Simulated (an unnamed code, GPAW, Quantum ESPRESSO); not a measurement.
# ZrO2: valence-band photoemission, part 3 of 3

Wanted: projected DOS of ZrO2, weighted into photoemission and X-ray emission spectra, at several levels of theory.

unnamed code, Quantum ESPRESSO 7.5 and GPAW 26.7.0; DFT, LDA, plane-wave PAW, default files, scalar-relativistic (the session's first sound run).

So far. Step 7 (Quantum ESPRESSO: bands): At this level the gap is 3.28 eV on the path. Step 7 (Quantum ESPRESSO: bands): On this path the gap is indirect, 3.28 eV, with the valence top at X and the conduction bottom at Γ. The least direct gap is 3.70 eV.

The database entry behind the starting cell differs from later determinations by our own check (about 0.5 % short), so it need not match the best structure at ambient conditions.

## 9. GPAW with atomic orbitals

This step: DFT, LDA, PAW datasets of GPAW, numerical atomic orbitals (LCAO), scalar-relativistic (GPAW 26.7.0).

An atomic-orbital basis pays off in large cells; this run shows what it costs in accuracy.

File run.py:

```python
import json
import numpy as np
from ase import Atoms
from ase.parallel import paropen
from gpaw import GPAW, PW, FermiDirac, Mixer, MixerDif, setup_paths

atoms = Atoms(['Zr', 'O', 'O'],
              cell=[[0.0, 2.535, 2.535], [2.535, 0.0, 2.535], [2.535, 2.535, 0.0]],
              scaled_positions=[[0.0, 0.0, 0.0], [0.75, 0.75, 0.75], [0.25, 0.25, 0.25]],
              pbc=(True, True, True))
params = dict(mode='lcao',
              xc='LDA',
              kpts={'size': (10, 10, 10), 'gamma': True},
              occupations=FermiDirac(0.02),
              nbands=-10,
              maxiter=200,
              txt='gs.txt',
              basis='dzp',
              h=0.2)
atoms.calc = calc = GPAW(**params)
atoms.get_potential_energy()
ef = calc.get_fermi_level()
nk, ns = len(calc.get_ibz_k_points()), calc.get_number_of_spins()
out = dict(free=atoms.get_potential_energy(force_consistent=True), ef=ef, nel=calc.get_number_of_electrons(), cell=atoms.cell[:], frac=atoms.get_scaled_positions(wrap=False),
           eig=[[calc.get_eigenvalues(k, s) for k in range(nk)] for s in range(ns)], forces=atoms.get_forces(apply_constraint=False))
dense = calc.fixed_density(kpts={'size': (14, 14, 14), 'gamma': True}, txt='dos.txt')
out['eig_dense'] = [[dense.get_eigenvalues(k, s) for k in range(len(dense.get_ibz_k_points()))] for s in range(ns)]
dos = dense.dos(shift_fermi_level=False)
e = ef + np.arange(-30, 12, 0.05)
out['e'], out['dos'] = e - ef, dos.raw_dos(e, width=0.1)
kpts = [[0.0, 0.0, 0.0], [0.033333, 0.0, 0.033333], [0.066667, 0.0, 0.066667], [0.1, 0.0, 0.1], ..., [0.5, 0.0, 0.5]]  # list cut here
bands = calc.fixed_density(kpts=kpts, symmetry='off', txt='bands.txt')
out['band_e'] = [[bands.get_eigenvalues(k, s) for k in range(len(kpts))] for s in range(ns)]
with paropen('out.json', 'w') as f:
    json.dump(out, f, default=lambda a: a.tolist())
```

Started as:

```sh
OMP_NUM_THREADS=1 mpirun -n 2 gpaw python run.py > run.log
```

This step gave:

* free energy: -28.85 eV
* Fermi energy: 8.981 eV
* gap on the path: 3.108 eV
* least direct gap on the path: 3.579 eV
* gap from the DOS mesh: 3.108 eV

Electronic bands along the path, in eV, zero at the valence-band maximum; v1 is the highest filled band, c1 the lowest empty one:

```
          point     v4     v3     v2     v1    c1    c2    c3
              Γ  -5.45  -0.57  -0.57  -0.53  3.11  3.11  6.41
0.47 of the way  -3.66  -3.40  -0.58  -0.55  3.69  4.01  8.01
              X  -3.27  -1.63  -1.61   0.00  3.58  4.56  5.81
0.47 of the way  -3.28  -1.80  -1.53  -0.06  3.71  4.56  5.87
              U  -3.23  -2.35  -1.29  -0.34  3.87  4.58  6.15
      jump to K  -3.23  -2.35  -1.29  -0.34  3.87  4.58  6.15
0.47 of the way  -2.97  -2.69  -2.39  -0.53  3.62  4.41  6.83
              Γ  -5.45  -0.57  -0.57  -0.53  3.11  3.11  6.41
0.53 of the way  -3.80  -1.78  -1.45  -1.45  3.90  3.90  6.64
              L  -2.62  -2.59  -1.71  -1.71  3.79  3.79  6.06
0.53 of the way  -3.42  -2.17  -1.23  -1.18  4.00  4.24  6.13
              W  -2.49  -2.49  -1.49  -0.19  4.32  4.39  6.28
0.53 of the way  -3.08  -1.85  -1.56  -0.08  3.85  4.55  5.91
              X  -3.27  -1.63  -1.61   0.00  3.58  4.56  5.81
```

The DOS has structure finer than the step of the table below, so its rows give means over 0.5 eV, whole bins alone (the curve runs from -19.2 to 7.96 eV). Peaks (eV: height): -16.54: 3.63, -16.14: 5.07, -4.84: 4.18, -4.24: 2.79, -1.24: 4.53, 3.86: 5.14, 6.16: 3.20.

Table of DOS by E, zero at the valence-band maximum; means over each step:

```
E (eV)  DOS (states/eV/cell)
 -18.5                3.6e-4
 -18.0                 0.102
 -17.5                 0.365
 -17.0                  1.38
 -16.5                  2.76
 -16.0                  3.20
 -15.5                 0.184
 -15.0                2.9e-4
 -14.5                     0
 -14.0                     0
 -13.5                     0
 -13.0                     0
 -12.5                     0
 -12.0                     0
 -11.5                     0
 -11.0                     0
 -10.5                     0
 -10.0                     0
  -9.5                     0
  -9.0                     0
  -8.5                     0
  -8.0                     0
  -7.5                     0
  -7.0                     0
  -6.5               0.00327
  -6.0                 0.232
  -5.5                 0.747
  -5.0                  2.85
  -4.5                  2.36
  -4.0                  2.42
  -3.5                  2.20
  -3.0                  1.50
  -2.5                  1.70
  -2.0                  2.17
  -1.5                  2.95
  -1.0                  3.06
  -0.5                  1.58
   0.0                 0.226
   0.5                2.0e-5
   1.0                     0
   1.5                     0
   2.0                     0
   2.5                     0
   3.0                0.0407
   3.5                  1.32
   4.0                  4.49
   4.5                  2.14
   5.0               0.00528
   5.5               0.00534
   6.0                  1.45
   6.5                  2.12
   7.0                  2.08
   7.5                  2.41
```

## 10. One cell, several programs

Same cell, functional and SCF mesh; potentials, basis and cutoffs are each program's own. Levels count from each run's own zero. The LCAO run uses a double-zeta polarised basis, which isn't converged: its levels can miss those of plane waves by tenths of an eV or more, filled ones included.

```
            quantity  unnamed   QE  GPAW  GPAW LCAO
gap on the path (eV)    3.28  3.28  3.24       3.11
```

## 11. What came out

| Quantity | Value |
| --- | --- |
| least gap on the mesh and the path | 3.28 eV |
| strongest listed peak within 13 eV of the zero, at 1486.7 eV | 4.8 eV binding, mostly Zr 4d |
| strongest listed peak within 13 eV of the zero, at 21.2 eV | 4.8 eV binding, mostly O 2p |
| Zr 4d centre of the filled part | -6.27 eV (2.2 states an atom) |
| LDA (3.8 s on 2 threads) | gap 3.28 eV, highest Al Kα peak within 13 eV at 4.8 eV (Zr 4d) |
| PBEsol (3.8 s on 2 threads) | gap 3.32 eV, highest Al Kα peak within 13 eV at 4.7 eV (Zr 4d) |
| qe | gap 3.28 eV, highest Al Kα peak within 13 eV at 4.6 eV (Zr 4d) |

**Reading.** ZrO2 is an insulator or semiconductor at the base level (gap 3.28 eV), and its valence spectrum changes with photon energy as the shells' cross sections do. At 21.2 eV the valence spectrum has its highest listed peaks within 10.8 eV at 1.2 eV (O 2p), 3.4 eV (O 2p), 4.1 eV (O 2p) and 4.8 eV (O 2p). At 1486.7 eV the valence spectrum has its highest listed peaks within 13 eV at 1.2 eV (mixed, O 2p leading), 3.4 eV (Zr 4d), 4.1 eV (Zr 4d) and 4.8 eV (Zr 4d), and the deeper Zr 4p line at 25.9 eV is higher still (without the spin–orbit splitting that a measurement shows). The shell named is the one with most of the intensity, cross sections included, not always the one with most states there. With PBEsol, the gap on the path moves from 3.28 to 3.32 eV. The plane-wave programs agree on the gap on the path to 0.04 eV. At 21.2 eV the area is led by O 2p (73 %), at 9251.7 eV by Zr 4p (86 %), a shell that the model's window at 21.2 eV leaves out. Kohn–Sham levels aren't quasiparticle energies, so peak positions are approximate. Each run has its own recipe for the spectra (widths, photon energies, in some runs the light), so peak heights and places can differ between runs for that reason too. Semilocal Kohn–Sham gaps are too small as a rule.

[Logs are printed without paths, hosts, clocks, repeated set-up lines and the standing remarks that a program may print on its own settings, such as how far it seeks lower states.]

[Hosts, paths, dates, database ids (printed as entryN), source tags and the programs' standing remarks are cut or masked in the printed files.]

[Maps of the electrostatic potential energy from the unnamed code leave out the sawtooth potential of an applied field or a dipole correction, so their vacuum need not be flat; work functions include it.]

[Peak lists hold at most the 14 tallest peaks of each spectrum; further lines can be left out.]
